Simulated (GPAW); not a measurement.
An input for GPAW 26.7.0 (GaN (F-43m)):

```python
import json
import numpy as np
from gpaw.mpi import world
from gpaw.response.g0w0 import G0W0

gw = G0W0('full.gpw',
    filename='gw',
    kpts=[0],
    bands=(2, 6),
    ecut=105,
    nbands=55,
    integrate_gamma='WS',
    ppa=True,
    xc='rALDA',
    fxc_mode='GWG')
gw.calculate()
res = {mode: {k: v for k, v in r.items() if k != 'sigma_eskwn'}
       for mode, r in gw.all_results.items()}

if world.rank == 0:
    with open('result.json', 'w') as f:
        json.dump(res, f, default=lambda x: x.tolist())
```

```sh
mpirun -n 12 gpaw python run.py
```

The stored states that it reads are on a 6×6×6 mesh. It takes space group F-43m (No. 216, cubic). Conventional cell: a = 4.507 Å, b = 4.507 Å, c = 4.507 Å, α = 90.00°, β = 90.00°, γ = 90.00°. Nearest to Ga lie 4 N at 1.95 Å. N has 4 Ga at 1.95 Å nearest. Farther neighbours and most contacts between anions are not listed.

**Question.** Estimate wall time and host memory on 12 MPI ranks of Intel Xeon Platinum 8559C (Emerald Rapids), shared host.

It took 47 s; on shared hardware allow 24 s to 94 s. Peak host memory was 3.8 GiB.

The screening grows as filled bands × empty bands × pairs of k points, times the square of the screening basis for the matrix.

[Paths, hosts, dates, memory and timing lines, banners, echoed tables and standing remarks are left out of the program output.]

[Logs are printed without paths, hosts, clocks, repeated set-up lines and the standing remarks that a program may print on its own settings, such as how far it seeks lower states.]

[Runs of the session that timed out or met a known fault of the program may be left out.]

[Hosts, paths, dates, database ids (printed as entryN), source tags and the programs' standing remarks are cut or masked in the printed files.]
